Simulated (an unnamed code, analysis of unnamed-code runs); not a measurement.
# A defect in a sheet: V_Sn in monolayer SnS2, part 3 of 3

We look for the structure, spin, formation energy and gap states of neutral V_Sn in monolayer SnS2. Model: a cell of 27 host atoms with 1 Sn taken out.

unnamed code; plane-wave PAW DFT, PBEsol; supercells relaxed in a periodic cell with vacuum, the primitive cell and the final single points with the Coulomb interaction cut along the normal.

So far, gap on the k-mesh (eV): step 4 (band edges against the vacuum level) 1.53.

## (6) Energies and states on the vacuum scale

Level of this step: plane-wave PAW DFT, PBEsol, Coulomb cut-off along the normal; single point of a defect in a monolayer on the structure relaxed with PBEsol (unnamed code).

Single points with the cut-off give energies without the images along the normal, and levels against the vacuum; the images in the plane remain.

The cell differs from the one that the last finished run ended in (c 17.000 → 33.000 Å).

The input, q0.point.pbesol/input.yaml:

```yaml
crystal:
  lattice:
    - [10.9374604, -8.6e-07, 0.0]
    - [-5.46872946, 9.47211899, 0.0]
    - [0.0, 0.0, 33.0]
  atoms:
    - { symbol: Sn, position: [0.33968013, 0.33679761, 0.51011818] }
    - { symbol: S, position: [0.13678974, 0.24564509, 0.45723723] }
[... 10 atom lines left out ...]
    - { symbol: S, position: [0.49262179, 0.60025143, 0.47378772] }
    - { symbol: S, position: [0.53282973, 0.39884653, 0.5585705] }
[... 2 atom lines left out ...]
    - { symbol: S, position: [0.55911381, 0.7328295, 0.52631355] }
[... 4 atom lines left out ...]
    - { symbol: S, position: [0.77469424, 0.60046371, 0.47387793] }
[... 2 atom lines left out ...]
    - { symbol: S, position: [0.80105067, 0.93474307, 0.44169662] }
    - { symbol: S, position: [0.84089617, 0.73295512, 0.52641929] }
  periodic: [true, true, false]
basis:
  ecutwfc: 420
  xc_grid: 2
hamiltonian:
  xc: pbesol
kpoints:
  mp_grid: { grid: [2, 2, 1] }
scf:
  occupations: { method: fermi_dirac, width: 0.01 }
  max_iter: 100
output:
  forces: true
  eigenvalues: true
  eigenstates: { localisation: true }
  populations: true
  band_densities: [{ bands: [v1, v1] }, { bands: [c1, c1] }]
  write_density: true
  write_potential: true
  volumetric_format: npy
checkpoint:
  write: "../q0.point.pbesol.run"
  compress: false
  write_wavefunctions: false
  write_every: 100000
```

Run with:

```bash
$ dft run input.yaml --threads 4 --pin off --max-ram 10362MiB --backend cpu --events-out ev --progress --plain --runs-dir out
```

Numbers of over 12 decimals in the logs are rounded to 6 here.

Output:

```text
[...]
Crystal: 26 atoms, lattice volume = 3418.830 Å³
Basis set: ecut = 420 eV, 66903 PW (Γ), exchange–correlation on 150×150×450 points (8 copies of the dense FFT grid, shifted against one another)
Bands: 136, of which v1, the nominal top of the filled ones, is band 110 counted from 1 (109 counted from 0)
Symmetry: 1 space group operations
[...]
k-points: 4
[...]
SCF iter   1: F=—  HF=-63533.571910 eV  |F-HF|=—  |Δ(HF+E_count)|=         —  Δρ=2.44e-3  dr2=3.59e-1  ethr=1.77e-3  ⟨swp⟩=11.2  Hψ=3331  notcnv=0  defer=55
[...]
SCF iter  11: F=-63533.483236 eV  HF=-63533.483236 eV  |F-HF|=6.02e-8  |Δ(HF+E_count)|=   1.09e-7  Δρ=8.33e-7  dr2=3.60e-8  ethr=4.55e-11  ⟨swp⟩=39.8  Hψ=7745  notcnv=0
SCF 1 converged in 11 iterations: F = -63533.483236 eV  dr2 = 3.60e-8
[...]
SCF converged after 11 iterations
the last check of whether an eigenvalue changes by more than its tolerance under the output density was not made (no_room)
Free energy (F): -63533.483236 eV
[...]
Internal energy: -63533.483236 eV  (E = F + TS)
E sigma→0 (E₀):  -63533.483236 eV
Fermi energy:    -5.568862 eV
[...]
--- Forces (eV/Å), atoms counted from 1 ---
  atom   1  Sn     0.00465051     0.00331778     0.00249056
  atom   2  S     -0.00185612     0.00105015    -0.00413108
  [... 7 atoms left out ...]
  atom  10  Sn    -0.00918813     0.00477925     0.00110707
  [... 2 atoms left out ...]
  atom  13  S     -0.00229544     0.00715366    -0.00077462
  atom  14  S      0.00519162    -0.00066566    -0.00149632
  atom  15  Sn     0.00760953    -0.00666938    -0.00624013
  [... 1 atom left out ...]
  atom  17  S     -0.00244299    -0.00089471     0.00097819
  [... 4 atoms left out ...]
  atom  22  S     -0.00111538     0.00229270     0.00031398
  [... 1 atom left out ...]
  atom  24  Sn    -0.00543454    -0.00749733    -0.00967382
  atom  25  S     -0.00455879     0.00076266     0.00142978
  atom  26  S      0.00530855    -0.00243864     0.00119009
  max |Σ_I F_I| component: 4.10e-5 eV/Å
--- Band table (eV) ---
[...]
[... further k-points left out ...]
  ° read free of the cell's end (the report's vacuum.weakly_bound_levels)
--- Löwdin populations: 26 sites ---
  site symbol       q [e]
     0     Sn     13.2325
     1      S      6.3176
  [... 7 atoms left out ...]
     9     Sn     13.2328
  [... 2 atoms left out ...]
    12      S      6.0742
    13      S      6.3729
    14     Sn     13.2328
  [... 1 atom left out ...]
    16      S      6.0747
  [... 4 atoms left out ...]
    21      S      6.0747
  [... 1 atom left out ...]
    23     Sn     13.2326
    24      S      6.3730
    25      S      6.0742
  spilling = 0.006603 (of n_electrons = 220.000000)
--- Band densities, each state counted as filled ---
  window                                       electrons  max residual (eV)  cut levels
  bands: [v1, v1]                               2.000000             3.3e-9           0
  bands: [c1, c1]                               2.000000             2.2e-4           0
```

The job ended after 61 s (4 threads of Arm Neoverse V2, shared host; peak memory 8.4 GiB).

With the cut-off the largest force on the relaxed structure is 0.013 eV/Å, so the structure stays at rest.

States next to the filling edge at the first k-point, on the run's own zero (eigenstates.tsv). The participation number counts the atoms that a state is spread over, of 26; bands count from 0.

```tsv
spin	band	energy (eV)	occupation	participation	largest share on	share
both	104	-6.775	2.00	14.9	S22	0.10
both	105	-6.722	2.00	12.7	S20	0.16
both	106	-6.707	2.00	13.6	S6	0.10
both	107	-6.429	2.00	5.3	S25	0.31
both	108	-6.415	2.00	4.1	S14	0.36
both	109	-6.056	2.00	6.7	S13	0.19
both	110	-4.890	0.00	14.0	Sn4	0.13
both	111	-4.677	0.00	15.6	Sn7	0.12
both	112	-4.668	0.00	16.3	S25	0.10
both	113	-4.598	0.00	17.6	S12	0.07
both	114	-4.457	0.00	16.8	S5	0.11
```

Under PBEsol at the first k-point of a 2×2×1 Γ-centred mesh, the highest filled state is spread over 7 of 26 atoms, and the lowest empty one, 1.17 eV above it, is spread over 14 of 26 atoms.

Löwdin populations of the atoms near the centre, and their excess over far atoms of the same element, which can also hold differences between inequivalent host sites (the log counts sites from 0):

```tsv
atom	distance from the centre (Å)	electrons	excess
S17	1.87	6.075	-0.234
S13	1.88	6.074	-0.234
S22	1.88	6.075	-0.234
S26	1.88	6.074	-0.234
S25	3.19	6.373	0.065
S14	3.19	6.373	0.065
Sn1	3.61	13.233	0.008
Sn10	3.61	13.233	0.008
```

Smooth density of the highest filled band in the ca plane at fractional y = 0.667, through the centre, with atoms of Sn within 0.45 Å of it.

Values in units of 1e-2 Å⁻³, 13 rows by 16 columns, each cell a mean:
```
0.0 0.0 0.0 0.0 0.0 0.0 0.3 0.6 0.4 0.6 0.1 0.0 0.0 0.0 0.0 0.0
0.0 0.0 0.0 0.0 0.0 0.0 0.8 2.1 1.0 1.9 0.1 0.0 0.0 0.0 0.0 0.0
0.0 0.0 0.0 0.0 0.0 0.0 0.8 1.4 0.6 1.6 0.1 0.0 0.0 0.0 0.0 0.0
0.0 0.0 0.0 0.0 0.0 0.0 0.6 1.1 0.4 1.1 0.1 0.0 0.0 0.0 0.0 0.0
0.0 0.0 0.0 0.0 0.0 0.0 0.2 0.3 0.2 0.4 0.0 0.0 0.0 0.0 0.0 0.0
0.0 0.0 0.0 0.0 0.0 0.0 1.0 1.7 0.7 1.9 0.2 0.0 0.0 0.0 0.0 0.0
0.0 0.0 0.0 0.0 0.0 0.0 0.7 1.8 0.9 1.7 0.1 0.0 0.0 0.0 0.0 0.0
0.0 0.0 0.0 0.0 0.0 0.0 0.6 1.3 0.6 1.2 0.1 0.0 0.0 0.0 0.0 0.0
0.0 0.0 0.0 0.0 0.0 0.0 0.1 0.3 0.6 0.1 0.0 0.0 0.0 0.0 0.0 0.0
0.0 0.0 0.0 0.0 0.0 0.0 0.1 0.1 0.3 0.1 0.1 0.0 0.0 0.0 0.0 0.0
0.0 0.0 0.0 0.0 0.0 0.0 0.1 0.0 0.0 0.1 0.0 0.0 0.0 0.0 0.0 0.0
0.0 0.0 0.0 0.0 0.0 0.0 0.1 0.0 0.0 0.1 0.1 0.0 0.0 0.0 0.0 0.0
0.0 0.0 0.0 0.0 0.0 0.0 0.0 0.2 0.6 0.0 0.0 0.0 0.0 0.0 0.0 0.0
```
Columns run along c (16.0 Å, from fractional 0.26 to 0.74 of the cell), rows up along a (10.9 Å). Atoms in or near the plane, at fractional coordinates: Sn at (0.50, 0.32), Sn at (0.50, 0.02).

Smooth density of the lowest empty band in the ca plane at fractional y = 0.667, through the centre, with atoms of Sn within 0.45 Å of it.

Values in units of 1e-2 Å⁻³, 13 rows by 16 columns, each cell a mean:
```
 0.0  0.0  0.0  0.0  0.0  0.0  0.1  1.8  2.0  0.6  0.0  0.0  0.0  0.0  0.0  0.0
 0.0  0.0  0.0  0.0  0.0  0.0  0.3  0.5  0.4  0.5  0.1  0.0  0.0  0.0  0.0  0.0
 0.0  0.0  0.0  0.0  0.0  0.0  0.4  0.7  0.5  0.7  0.1  0.0  0.0  0.0  0.0  0.0
 0.0  0.0  0.0  0.0  0.0  0.0  0.1  0.3  0.4  0.2  0.0  0.0  0.0  0.0  0.0  0.0
 0.0  0.0  0.0  0.0  0.0  0.0  0.1  0.5  0.6  0.2  0.0  0.0  0.0  0.0  0.0  0.0
 0.0  0.0  0.0  0.0  0.0  0.0  0.2  0.3  0.2  0.3  0.0  0.0  0.0  0.0  0.0  0.0
 0.0  0.0  0.0  0.0  0.0  0.0  0.6  0.9  0.6  0.9  0.1  0.0  0.0  0.0  0.0  0.0
 0.0  0.0  0.0  0.0  0.0  0.0  0.1  1.0  1.6  0.2  0.0  0.0  0.0  0.0  0.0  0.0
 0.0  0.0  0.0  0.0  0.0  0.0  0.2  1.4 -0.4  0.9  0.0  0.0  0.0  0.0  0.0  0.0
 0.0  0.0  0.0  0.0  0.0  0.1  0.2  0.8  0.9  0.3  0.1  0.0  0.0  0.0  0.0  0.0
 0.0  0.0  0.0  0.0  0.0  0.2  1.0  0.4  0.2  1.0  0.5  0.0  0.0  0.0  0.0  0.0
 0.0  0.0  0.0  0.0  0.0  0.1  0.5  0.5  0.7  0.4  0.3  0.0  0.0  0.0  0.0  0.0
 0.0  0.0  0.0  0.0  0.0  0.0  0.1  1.0 -0.7  0.7  0.0  0.0  0.0  0.0  0.0  0.0
```
Columns run along c (16.0 Å, from fractional 0.26 to 0.74 of the cell), rows up along a (10.9 Å). Atoms in or near the plane, at fractional coordinates: Sn at (0.50, 0.32), Sn at (0.50, 0.02).

Valence density in the ca plane at fractional y = 0.667, through the centre, with atoms of Sn within 0.45 Å of it. It is the smooth field of the valence electrons, not physical close to the nuclei.

Ten steps, logarithmic in the rise over the least value, from '0' (0 e/Å³) to '9' (14 e/Å³), each cell a mean:
```
00000000000000000012467642100000000000000000
00000000000000000012234322100000000000000000
00000000000000000123333333210000000000000000
00000000000000000234433344321000000000000000
00000000000000001234444444421000000000000000
00000000000000000133333333320000000000000000
00000000000000000112221222110000000000000000
00000000000000000001110011000000000000000000
00000000000000000011111111100000000000000000
00000000000000000123322233210000000000000000
00000000000000000234443444321000000000000000
00000000000000001234444444321000000000000000
00000000000000000133333333310000000000000000
00000000000000000112233322110000000000000000
00000000000000000012345532100000000000000000
00000000000000000012579852100000000000000000
00000000000000000012589852100000000000000000
00000000000000000112356642110000000000000000
00000000000000001122223222211000000000000000
00000000000000001222211122221000000000000000
00000000000000001222222222221000000000000000
00000000000000001112244432111000000000000000
00000000000000000012478752100000000000000000
00000000000000000012589862100000000000000000
```
Columns run along c (16.0 Å, from fractional 0.26 to 0.74 of the cell), rows up along a (10.9 Å). Atoms in or near the plane, at fractional coordinates: Sn at (0.50, 0.32), Sn at (0.50, 0.02).

Formation energy from total energies, with Sn (alpha-Sn (diamond)) as references:

```tsv
total moment (μB)	formation energy (eV)
0	3.95
```

At the limits that the elements set: 2.66 eV (S-rich) and 3.95 eV (Sn-rich); other compounds of these elements are not counted.

Levels in the gap that spread over about a quarter of the atoms at most (wider ones, and those within about 0.1 eV of an edge, are left out):

```tsv
spin	occupation	above the perfect sheet's valence top (eV)	atoms it spreads over
both	2.00	0.32	5.3
both	2.00	0.34	4.1
both	2.00	0.69	6.7
```

## (7) Outcome

```json
{
  "valence top of the perfect sheet below vacuum": "6.75 eV",
  "gap of the perfect sheet (PBEsol)": "1.53 eV",
  "largest displacement, common shift taken out": "0.80 Å",
  "atoms nearest to the centre": "S 1.87, S 1.88, S 1.88, S 1.88, S 3.19, S 3.19 Å",
  "formation energy, elements as references (PBEsol)": "3.95 eV",
  "moment of the lowest state among those obtained": "0 μB",
  "levels over 0.1 eV inside the gap, on about a quarter of the atoms or fewer": "3"
}
```

**Reading.** Under PBEsol the neutral defect costs 3.95 eV against the perfect sheet and the elements' reference phases, without spin polarisation, the only state obtained. No energy on this scale was obtained at 2 μB, so a lower state may exist and the spin state is open. 3 localised Kohn–Sham levels lie inside the gap, counting those on about a quarter of the atoms or fewer and clear of the band edges; the highest filled one is 0.69 eV above the valence top. Not obtained: relaxation, charge 0 at 2 μB (time limit). Limits: the images lie 10.9 Å apart in the plane; semilocal functionals make the gap too small and spread bound carriers; Kohn–Sham levels are not transition levels, and excitons, strong in sheets, are left out; a free-standing sheet, no substrate.

[Logs are printed without paths, hosts, clocks, repeated set-up lines and the standing remarks that a program may print on its own settings, such as how far it seeks lower states.]

[Hosts, paths, dates, database ids (printed as entryN), source tags and the programs' standing remarks are cut or masked in the printed files.]

[Maps of the electrostatic potential energy from the unnamed code leave out the sawtooth potential of an applied field or a dipole correction, so their vacuum need not be flat.]
